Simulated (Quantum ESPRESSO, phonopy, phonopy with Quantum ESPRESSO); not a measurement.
# Grüneisen parameters and expansion of BeS (F-43m), part 2 of 2

Which modes of BeS drive its thermal expansion?

Experimental results on record:
- heat capacity C_P per formula unit 34.2 J/mol/K and bulk modulus 105 GPa near room temperature (given in “High-Throughput Prediction of Finite-Temperature Properties using the Quasi-Harmonic Approximation”, 2016, arXiv:1603.06924)

Quantum ESPRESSO 7.5; DFT LDA, scalar-relativistic, plane waves, GBRV ultrasoft pseudopotentials.

So far. Step 13 (Self-consistent run, V/V0 0.985): The run ends at a pressure of 1.58 GPa. Step 14 (Born charges and dielectric tensor): The Born charges sum to zero within 0.0052 e; the rest is removed before use. Acoustic frequencies in this log differ from zero by the error of the sum rule, which ph.x does not impose.

The database entry behind the starting cell differs from later determinations by our own check (0.1 to 0.3 % short, probably kX units), so it need not match the best structure at ambient conditions.

## (16) Phonons, V/V0 0.985

This step: DFT LDA, scalar-relativistic, plane waves, GBRV ultrasoft pseudopotentials (phonopy with Quantum ESPRESSO 4.10.0 / 7.5).

Run time: 2.1 min. Hardware: 8 threads of Arm Neoverse N1, shared host.

Phonopy, LO-TO term from ph.x's tensors. Phonon branches along the path, in cm⁻¹:

| point | branch 1 | branch 2 | branch 3 | branch 4 | branch 5 | branch 6 |
| --- | --- | --- | --- | --- | --- | --- |
| Γ | 0 | 0 | 0 | 607 | 607 | 691 |
| halfway | 154 | 154 | 268 | 584 | 584 | 690 |
| X | 228 | 228 | 383 | 557 | 557 | 685 |
| halfway | 224 | 250 | 376 | 560 | 563 | 675 |
| U | 211 | 288 | 359 | 569 | 578 | 651 |
| jump to K | 211 | 288 | 359 | 569 | 578 | 651 |
| halfway | 129 | 194 | 275 | 595 | 598 | 660 |
| Γ | 0 | 0 | 0 | 607 | 607 | 691 |
| halfway | 113 | 113 | 260 | 599 | 599 | 670 |
| L | 161 | 161 | 380 | 590 | 590 | 642 |
| halfway | 193 | 249 | 363 | 578 | 601 | 630 |
| W | 262 | 265 | 352 | 563 | 602 | 630 |
| halfway | 244 | 246 | 370 | 560 | 572 | 665 |
| X | 228 | 228 | 383 | 557 | 557 | 685 |

No mode is imaginary beyond numerical noise along the path. The highest zone-centre mode (no LO–TO term) moved by +2.2 % for a volume change of -1.5 %.

The time given is that of the 2 pw.x runs on displaced cells behind this step.

## (17) Self-consistent run, V/V0 1.03

This step: DFT LDA, scalar-relativistic, plane waves, GBRV ultrasoft pseudopotentials (Quantum ESPRESSO 7.5).

System of this step: BeS. The structure is cubic, space group F-43m (No. 216). The conventional cell has a = 4.844 Å, b = 4.844 Å, c = 4.844 Å, α = 90.00°, β = 90.00°, γ = 90.00°. Nearest to Be lie 4 S at 2.10 Å. Nearest to S lie 4 Be at 2.10 Å. Farther neighbours and most contacts between anions are not listed.

File scf.in:

```
 &control
    calculation='scf',
    prefix='x',
    outdir='./tmp',
    pseudo_dir='./pseudo',
    tprnfor=.true.,
    tstress=.true.,
 /
 &system
    ibrav=0,
    nat=2,
    ntyp=2,
    ecutwfc=45.0,
    ecutrho=270.0,
    occupations='fixed',
    nbnd=7,
 /
 &electrons
    conv_thr=1.0d-12,
    mixing_beta=0.7,
    electron_maxstep=100,
 /
ATOMIC_SPECIES
 Be      9.0122  Be.upf
 S      32.0600  S.upf
CELL_PARAMETERS angstrom
     0.000000000    2.422117814    2.422117814
     2.422117814    0.000000000    2.422117814
     2.422117814    2.422117814    0.000000000
ATOMIC_POSITIONS crystal
 Be     0.000000000   0.000000000   0.000000000
 S      0.250000000   0.250000000   0.250000000
K_POINTS automatic
 8 8 8 0 0 0
```

Run with:

```
> OMP_NUM_THREADS=1 mpirun -n 8 pw.x -nk 8 -in scf.in > scf.out
```

It took 3.1 s on 8 MPI ranks.

The run ends at a pressure of -2.86 GPa.

## (18) Born charges and dielectric tensor

File ph.in:

```
phonons
 &inputph
    prefix='x',
    outdir='./tmp',
    fildyn='x.dyn',
    tr2_ph=1.0d-18,
    epsil=.true.,
 /
0.000000000 0.000000000 0.000000000
```

scf.in is that of step 17.

Run with:

```
> OMP_NUM_THREADS=1 mpirun -n 8 ph.x -nk 8 -in ph.in > ph.out
```

The job ended after 37 s (8 MPI ranks; 4.9 min of CPU time).

ε∞:

```
5.41 0.00 0.00
0.00 5.41 0.00
0.00 0.00 5.41
```

The Born charges sum to zero within 0.0062 e; the rest is removed before use. Acoustic frequencies in this log differ from zero by the error of the sum rule, which ph.x does not impose.

## (19) Forces on a displaced cell

System of this step: BeS. It takes space group Cm (No. 8, monoclinic). Conventional cell: a = 11.866 Å, b = 6.851 Å, c = 6.851 Å, α = 90.00°, β = 125.26°, γ = 90.00°. Be has 4 S at 2.08 to 2.11 Å nearest. Be has 4 S at 2.10 Å nearest. Nearest to Be lie 4 S at 2.10 Å. Nearest to Be lie 4 S at 2.10 Å. Farther neighbours and most contacts between anions are not listed.

File disp-00001.in:

```
 &control
    calculation='scf',
    prefix='x',
    outdir='./tmp',
    pseudo_dir='./pseudo',
    tprnfor=.true.,
    disk_io='none',
 /
 &system
    ibrav=0,
    nat=16,
    ntyp=2,
    ecutwfc=45.0,
    ecutrho=270.0,
    occupations='fixed',
    nbnd=42,
 /
 &electrons
    conv_thr=1.0d-11,
    mixing_beta=0.7,
    electron_maxstep=100,
 /
ATOMIC_SPECIES
 Be      9.0122  Be.upf
 S      32.0600  S.upf
CELL_PARAMETERS angstrom
     0.000000000    4.844235629    4.844235629
     4.844235629    0.000000000    4.844235629
     4.844235629    4.844235629    0.000000000
ATOMIC_POSITIONS crystal
 Be     0.002919374   0.000000000   0.000000000
 Be     0.500000000   0.000000000   0.000000000
 Be     0.000000000   0.500000000   0.000000000
 Be     0.500000000   0.500000000   0.000000000
 Be     0.000000000   0.000000000   0.500000000
 Be     0.500000000   0.000000000   0.500000000
 Be     0.000000000   0.500000000   0.500000000
 Be     0.500000000   0.500000000   0.500000000
 S      0.125000000   0.125000000   0.125000000
 S      0.625000000   0.125000000   0.125000000
 S      0.125000000   0.625000000   0.125000000
 S      0.625000000   0.625000000   0.125000000
 S      0.125000000   0.125000000   0.625000000
 S      0.625000000   0.125000000   0.625000000
 S      0.125000000   0.625000000   0.625000000
 S      0.625000000   0.625000000   0.625000000
K_POINTS automatic
 3 3 3 0 0 0
```

Run with:

```
> OMP_NUM_THREADS=1 mpirun -n 4 pw.x -nk 4 -in disp-00001.in > disp-00001.out
```

The job ended after 2 min (4 MPI ranks).

## (20) Phonons, V/V0 1.03

This step: DFT LDA, scalar-relativistic, plane waves, GBRV ultrasoft pseudopotentials (phonopy with Quantum ESPRESSO 4.10.0 / 7.5).

It took 2.2 min on 8 threads; 17 min of CPU time.

No mode is imaginary beyond numerical noise along the path. The highest zone-centre mode (no LO–TO term) moved by -4.2 % for a volume change of +3.0 %.

The time given is that of the 2 pw.x runs on displaced cells behind this step.

## (21) Self-consistent run, V/V0 0.97

This step: DFT LDA, scalar-relativistic, plane waves, GBRV ultrasoft pseudopotentials (Quantum ESPRESSO 7.5).

System of this step: BeS. It takes space group F-43m (No. 216, cubic). The conventional cell has a = 4.748 Å, b = 4.748 Å, c = 4.748 Å, α = 90.00°, β = 90.00°, γ = 90.00°. Nearest to Be lie 4 S at 2.06 Å. Nearest to S lie 4 Be at 2.06 Å. Farther neighbours and most contacts between anions are not listed.

scf.in: that of step 18 with these lines changed.

```diff
@@ -26,5 +26,5 @@
 CELL_PARAMETERS angstrom
-     0.000000000    2.422117814    2.422117814
-     2.422117814    0.000000000    2.422117814
-     2.422117814    2.422117814    0.000000000
+     0.000000000    2.374142416    2.374142416
+     2.374142416    0.000000000    2.374142416
+     2.374142416    2.374142416    0.000000000
 ATOMIC_POSITIONS crystal
```

Run with:

```
> OMP_NUM_THREADS=1 mpirun -n 8 pw.x -nk 8 -in scf.in > scf.out
```

Elapsed: 3 s, on 8 MPI ranks; 24 s of CPU time.

The run ends at a pressure of 3.28 GPa.

## (22) Born charges and dielectric tensor

ph.in is that of step 18.

scf.in is that of step 21.

Run with:

```
> OMP_NUM_THREADS=1 mpirun -n 8 ph.x -nk 8 -in ph.in > ph.out
```

Run time: 35 s. Hardware: 8 MPI ranks.

The Born charges sum to zero within 0.0050 e; the rest is removed before use. Acoustic frequencies in this log differ from zero by the error of the sum rule, which ph.x does not impose.

## (23) Forces on a displaced cell

System of this step: BeS. The structure is monoclinic, space group Cm (No. 8). The conventional cell has a = 11.631 Å, b = 6.715 Å, c = 6.715 Å, α = 90.00°, β = 125.26°, γ = 90.00°. Nearest to Be lie 4 S at 2.04 to 2.07 Å. Nearest to Be lie 4 S at 2.06 Å. Be has 4 S at 2.06 Å nearest. Farther neighbours and most contacts between anions are not listed.

disp-00001.in: that of step 19 with these lines changed.

```diff
@@ -26,7 +26,7 @@
 CELL_PARAMETERS angstrom
-     0.000000000    4.844235629    4.844235629
-     4.844235629    0.000000000    4.844235629
-     4.844235629    4.844235629    0.000000000
+     0.000000000    4.748284831    4.748284831
+     4.748284831    0.000000000    4.748284831
+     4.748284831    4.748284831    0.000000000
 ATOMIC_POSITIONS crystal
- Be     0.002919374   0.000000000   0.000000000
+ Be     0.002978367   0.000000000   0.000000000
  Be     0.500000000   0.000000000   0.000000000
```

Run with:

```
> OMP_NUM_THREADS=1 mpirun -n 4 pw.x -nk 4 -in disp-00001.in > disp-00001.out
```

Elapsed: 1.9 min, on 4 MPI ranks; 7.6 min of CPU time.

## (24) Lattice dynamics at this volume, V/V0 0.97

This step: DFT LDA, scalar-relativistic, plane waves, GBRV ultrasoft pseudopotentials (phonopy with Quantum ESPRESSO 4.10.0 / 7.5).

It took 1.9 min on 8 threads.

Phonopy, LO-TO term from ph.x's tensors. The phonon branches at the labelled points (cm⁻¹):

| point | branch 1 | branch 2 | branch 3 | branch 4 | branch 5 | branch 6 |
| --- | --- | --- | --- | --- | --- | --- |
| Γ | 0 | 0 | 0 | 620 | 620 | 702 |
| halfway | 154 | 154 | 272 | 598 | 598 | 700 |
| X | 227 | 227 | 390 | 573 | 573 | 695 |
| halfway | 222 | 249 | 382 | 576 | 578 | 686 |
| U | 210 | 288 | 365 | 584 | 592 | 662 |
| jump to K | 210 | 288 | 365 | 584 | 592 | 662 |
| halfway | 128 | 195 | 279 | 609 | 612 | 671 |
| Γ | 0 | 0 | 0 | 620 | 620 | 702 |
| halfway | 112 | 112 | 264 | 613 | 613 | 681 |
| L | 160 | 160 | 385 | 605 | 605 | 653 |
| halfway | 192 | 250 | 368 | 593 | 613 | 642 |
| W | 262 | 265 | 359 | 578 | 613 | 644 |
| halfway | 244 | 245 | 376 | 576 | 586 | 676 |
| X | 227 | 227 | 390 | 573 | 573 | 695 |

No mode is imaginary beyond numerical noise along the path. The highest zone-centre mode (no LO–TO term) moved by +4.4 % for a volume change of -3.0 %.

The time given is that of the 2 pw.x runs on displaced cells behind this step.

## (25) Self-consistent run, V/V0 1.05

This step: DFT LDA, scalar-relativistic, plane waves, GBRV ultrasoft pseudopotentials (Quantum ESPRESSO 7.5).

System of this step: BeS. The structure is cubic, space group F-43m (No. 216). Conventional cell: a = 4.875 Å, b = 4.875 Å, c = 4.875 Å, α = 90.00°, β = 90.00°, γ = 90.00°. Be has 4 S at 2.11 Å nearest. Nearest to S lie 4 Be at 2.11 Å. Farther neighbours and most contacts between anions are not listed.

scf.in: that of step 22 with these lines changed.

```diff
@@ -26,5 +26,5 @@
 CELL_PARAMETERS angstrom
-     0.000000000    2.374142416    2.374142416
-     2.374142416    0.000000000    2.374142416
-     2.374142416    2.374142416    0.000000000
+     0.000000000    2.437694563    2.437694563
+     2.437694563    0.000000000    2.437694563
+     2.437694563    2.437694563    0.000000000
 ATOMIC_POSITIONS crystal
```

Run with:

```
> OMP_NUM_THREADS=1 mpirun -n 8 pw.x -nk 8 -in scf.in > scf.out
```

The job ended after 3 s (8 MPI ranks; 23 s of CPU time).

The run ends at a pressure of -4.55 GPa.

## (26) Zone-centre response

ph.in is that of step 22.

scf.in is that of step 25.

Run with:

```
> OMP_NUM_THREADS=1 mpirun -n 8 ph.x -nk 8 -in ph.in > ph.out
```

The job ended after 37 s (8 MPI ranks).

ε∞:

```
5.38 0.00 0.00
0.00 5.38 0.00
0.00 0.00 5.38
```

The Born charges sum to zero within 0.0064 e; the rest is removed before use. Acoustic frequencies in this log differ from zero by the error of the sum rule, which ph.x does not impose.

## (27) Forces on a displaced cell

System of this step: BeS. The structure is monoclinic, space group Cm (No. 8). Conventional cell: a = 11.942 Å, b = 6.895 Å, c = 6.895 Å, α = 90.00°, β = 125.26°, γ = 90.00°. Nearest to Be lie 4 S at 2.09 to 2.13 Å. Nearest to Be lie 4 S at 2.11 Å. Be has 4 S at 2.11 Å nearest. Nearest to Be lie 4 S at 2.11 Å. Farther neighbours and most contacts between anions are not listed.

disp-00001.in: that of step 23 with these lines changed.

```diff
@@ -26,7 +26,7 @@
 CELL_PARAMETERS angstrom
-     0.000000000    4.748284831    4.748284831
-     4.748284831    0.000000000    4.748284831
-     4.748284831    4.748284831    0.000000000
+     0.000000000    4.875389126    4.875389126
+     4.875389126    0.000000000    4.875389126
+     4.875389126    4.875389126    0.000000000
 ATOMIC_POSITIONS crystal
- Be     0.002978367   0.000000000   0.000000000
+ Be     0.002900719   0.000000000   0.000000000
  Be     0.500000000   0.000000000   0.000000000
```

Run with:

```
> OMP_NUM_THREADS=1 mpirun -n 4 pw.x -nk 4 -in disp-00001.in > disp-00001.out
```

Elapsed: 2.1 min, on 4 MPI ranks.

## (28) Lattice dynamics at this volume, V/V0 1.05

This step: DFT LDA, scalar-relativistic, plane waves, GBRV ultrasoft pseudopotentials (phonopy with Quantum ESPRESSO 4.10.0 / 7.5).

The job ended after 2.2 min (8 threads; 17 min of CPU time).

Phonopy, LO-TO term from ph.x's tensors. Phonon branches along the path, in cm⁻¹:

| point | branch 1 | branch 2 | branch 3 | branch 4 | branch 5 | branch 6 |
| --- | --- | --- | --- | --- | --- | --- |
| Γ | 0 | 0 | 0 | 553 | 553 | 650 |
| halfway | 155 | 155 | 251 | 526 | 526 | 648 |
| X | 232 | 232 | 358 | 494 | 494 | 644 |
| halfway | 227 | 251 | 351 | 497 | 501 | 632 |
| U | 215 | 286 | 334 | 507 | 522 | 604 |
| jump to K | 215 | 286 | 334 | 507 | 522 | 604 |
| halfway | 132 | 190 | 259 | 539 | 542 | 616 |
| Γ | 0 | 0 | 0 | 553 | 553 | 650 |
| halfway | 114 | 114 | 244 | 543 | 543 | 628 |
| L | 164 | 164 | 357 | 532 | 532 | 598 |
| halfway | 195 | 244 | 341 | 518 | 549 | 579 |
| W | 260 | 265 | 327 | 499 | 556 | 575 |
| halfway | 246 | 247 | 345 | 497 | 513 | 621 |
| X | 232 | 232 | 358 | 494 | 494 | 644 |

No mode is imaginary beyond numerical noise along the path. The highest zone-centre mode (no LO–TO term) moved by -6.8 % for a volume change of +5.0 %.

The time given is that of the 2 pw.x runs on displaced cells behind this step.

## (29) Mode Grüneisen parameters

This step: DFT LDA, scalar-relativistic, plane waves, GBRV ultrasoft pseudopotentials (phonopy 4.10.0).

This step gave:

```
share of modes with a negative Grüneisen parameter : 0.206
```

Mean Grüneisen, by row:

| T (K) | heat-capacity-weighted mean | root mean square |
| --- | --- | --- |
| 50 | -0.062 | 0.329 |
| 100 | 0.142 | 0.53 |
| 200 | 0.538 | 0.889 |
| 300 | 0.703 | 1.011 |
| 500 | 0.803 | 1.078 |
| 800 | 0.839 | 1.101 |

The mean mode Grueneisen parameter by wavenumber:

| wavenumber (cm⁻¹) | mean mode Grueneisen parameter |
| --- | --- |
| 11 | - |
| 34 | -0.226 |
| 80 | -0.131 |
| 102 | -0.125 |
| 148 | -0.106 |
| 170 | -0.14 |
| 193 | -0.112 |
| 239 | 0.158 |
| 261 | 0.298 |
| 284 | 0.395 |
| 330 | 0.984 |
| 352 | 1.01 |
| 398 | - |
| 420 | - |
| 443 | - |
| 489 | - |
| 511 | - |
| 534 | 1.83 |
| 580 | 1.52 |
| 602 | 1.4 |
| 648 | 1.09 |
| 670 | 1.01 |

Volume series, by row:

| V/V0 | V (Å³/atom) | pressure (GPa) | E - E0 (meV/atom) | gap (eV) | zero-point energy (meV/atom) | lowest on the path (cm⁻¹) | highest at Gamma without the LO-TO term (cm⁻¹) |
| --- | --- | --- | --- | --- | --- | --- | --- |
| 0.97 | 13.38 | 3.282 | 4.222 | 2.753 | 80.32 | 0 | 619.9 |
| 0.985 | 13.59 | 1.577 | 1.048 | 2.789 | 78.95 | 0 | 606.8 |
| 1 | 13.8 | -0.011 | 0 | 2.824 | 77.61 | 0 | 593.9 |
| 1.015 | 14 | -1.488 | 0.929 | 2.857 | 76.31 | 0 | 581.4 |
| 1.03 | 14.21 | -2.864 | 3.7 | 2.889 | 75.02 | 0 | 569.2 |
| 1.05 | 14.49 | -4.551 | 10.03 | 2.929 | 73.34 | 0 | 553.3 |

The optical frequency at Gamma without the LO-TO term, mode 4 by V/V0:

| V/V0 | optical frequency at Gamma without the LO-TO term, mode 4 (cm⁻¹) |
| --- | --- |
| 0.9700 | 620 |
| 0.9850 | 607 |
| 1.0000 | 594 |
| 1.0150 | 581 |
| 1.0300 | 569 |
| 1.0500 | 553 |

Grüneisen at points, by row:

| point | branch | frequency (cm⁻¹) | mode Grüneisen parameter |
| --- | --- | --- | --- |
| Γ | 4 | 593.9 | 1.42 |
| Γ | 6 | 681.1 | 0.97 |
| X | 1 | 229 | -0.29 |
| X | 3 | 377.2 | 1.08 |
| X | 4 | 542.1 | 1.85 |
| X | 6 | 675.1 | 0.97 |
| U | 1 | 212.2 | -0.3 |
| U | 2 | 287.8 | 0.1 |
| U | 3 | 352.7 | 1.11 |
| U | 4 | 554.1 | 1.76 |
| U | 5 | 564.5 | 1.56 |
| U | 6 | 639.1 | 1.18 |
| K | 1 | 212.2 | -0.3 |
| K | 2 | 287.8 | 0.1 |
| K | 3 | 352.7 | 1.11 |
| K | 4 | 554.1 | 1.76 |
| K | 5 | 564.5 | 1.56 |
| K | 6 | 639.1 | 1.18 |
| L | 1 | 161.7 | -0.33 |
| L | 3 | 374.5 | 0.95 |
| L | 4 | 576.5 | 1.59 |
| L | 6 | 630.9 | 1.11 |
| W | 1 | 262.1 | 0.07 |
| W | 2 | 265.2 | -0.05 |
| W | 3 | 346.4 | 1.15 |
| W | 4 | 547.7 | 1.83 |
| W | 5 | 590.8 | 1.22 |
| W | 6 | 617.2 | 1.42 |

## (30) Quasi-harmonic fit by phonopy

This step gave:

- volume expansion coefficient at 300 K: 15.74 1e-6/K
- isothermal bulk modulus at 300 K: 97.99 GPa
- C_P at 300 K: 17.90 J/mol-atom/K
- Grüneisen parameter at 300 K: 0.727

Table of energy (each curve on its own zero) by volume; values in meV/atom:

| volume (Å³/atom) | static | F at 0 K | F at 300 K | F at 900 K |
| --- | --- | --- | --- | --- |
| 13.382 | 4.22 | 7.62 | 8.16 | 12.4 |
| 13.589 | 1.05 | 3.07 | 3.42 | 6.06 |
| 13.796 | 0 | 0.69 | 0.83 | 1.82 |
| 14.003 | 0.93 | 0.31 | 0.23 | -0.47 |
| 14.210 | 3.7 | 1.79 | 1.48 | -0.94 |
| 14.486 | 10.0 | 6.45 | 5.81 | 1.04 |

Phonopy-qha, vinet fit of F(V) at each temperature; no electronic free energy. Qha vinet, by row:

| T (K) | fitted volume (Å³/atom) | alpha_V (1e-6/K) | B_T (GPa) | C_P (J/mol-atom/K) | Grueneisen |
| --- | --- | --- | --- | --- | --- |
| 100 | 13.94 | 1.27 | 99.39 | 5.594 | 0.1878 |
| 150 | 13.94 | 4.69 | 99.21 | 9.64 | 0.4043 |
| 200 | 13.95 | 8.91 | 98.88 | 13.11 | 0.5645 |
| 250 | 13.95 | 12.71 | 98.47 | 15.85 | 0.6648 |
| 300 | 13.96 | 15.74 | 97.99 | 17.9 | 0.7271 |
| 350 | 13.98 | 18.08 | 97.47 | 19.42 | 0.7676 |
| 400 | 13.99 | 19.89 | 96.93 | 20.55 | 0.7952 |
| 450 | 14 | 21.3 | 96.37 | 21.41 | 0.815 |
| 500 | 14.02 | 22.44 | 95.8 | 22.08 | 0.8298 |
| 550 | 14.04 | 23.38 | 95.22 | 22.61 | 0.8413 |
| 600 | 14.05 | 24.16 | 94.63 | 23.03 | 0.8505 |
| 650 | 14.07 | 24.83 | 94.04 | 23.38 | 0.8582 |
| 700 | 14.09 | 25.42 | 93.44 | 23.66 | 0.8647 |
| 750 | 14.1 | 25.95 | 92.83 | 23.91 | 0.8703 |
| 800 | 14.12 | 26.42 | 92.22 | 24.12 | 0.8754 |
| 850 | 14.14 | 26.86 | 91.61 | 24.3 | 0.8799 |

Volume expansion coefficient, phonopy-qha, Vinet against temperature:

temperature (K), volume expansion coefficient, phonopy-qha, Vinet (1e-6/K) and a bar:
```
       75        0.3 
      125        2.8 ###
      150        4.7 #####
      200        8.9 ##########
      225       10.9 ############
      275       14.3 ################
      300       15.7 #################
      350       18.1 ####################
      375       19.0 #####################
      425       20.6 #######################
      450       21.3 ########################
      500       22.4 #########################
      525       22.9 #########################
      575       23.8 ##########################
      600       24.2 ###########################
      650       24.8 ###########################
      675       25.1 ############################
      725       25.7 ############################
      750       25.9 #############################
      800       26.4 #############################
      825       26.6 ##############################
      875       27.1 ##############################
```

The fit gives a volume expansion of 15.7 × 10⁻⁶/K at 300 K.

## (31) What came out

```json
{
 "volume expansion coefficient at 300 K": "15.74 1e-6/K",
 "isothermal bulk modulus at 300 K": "97.99 GPa",
 "C_P at 300 K": "17.90 J/mol-atom/K",
 "Grüneisen parameter at 300 K": "0.727",
 "mean mode Grüneisen parameter at 300 K": "0.703"
}
```

In words: Near room temperature BeS expands by 15.7 × 10⁻⁶/K in volume by LDA, with C_P = 17.9 J/(mol K) per mole of atoms and B_T = 98.0 GPa. The q-mesh is coarse, and the expansion can converge slowly with it. C_P at room temperature is 72 % of the classical 3R an atom, so the stiffest modes are still partly frozen out. A measured bulk modulus near room temperature is 105 GPa (arXiv:1603.06924); the calculated 98.0 GPa differs by -7 %. The table does not say whether its value is isothermal or adiabatic. A measured heat capacity per formula unit near room temperature is 34.2 J/mol/K (arXiv:1603.06924); the calculated 35.8 J/mol/K differs by +5 %. The heat-capacity-weighted Grüneisen parameter goes from -0.062 at 50 K to 0.839 at 800 K; 21 % of the modes stiffen on expansion. Weighting γ by the density of states and each mode's heat capacity at 300 K, the lowest third of the frequency range (cuts at 230 and 460 cm⁻¹) pulls the cell inward, while the rest pushes it outward. Among the labelled points γ is largest for branch 4 at X (542 cm⁻¹, 1.9) and most negative for branch 1 at L (162 cm⁻¹, -0.33). The supercell is small: only its own wavevectors are exact, and branches between them are interpolated and can be misplaced.

[Logs are printed without paths, hosts, clocks, repeated set-up lines and the standing remarks that a program may print on its own settings, such as how far it seeks lower states.]

[Hosts, paths, dates, database ids (printed as entryN), source tags and the programs' standing remarks are cut or masked in the printed files.]

[A step with changed settings may run another functional than the one named; its input shows which.]

[Of the runs on displaced cells, only some may be shown.]
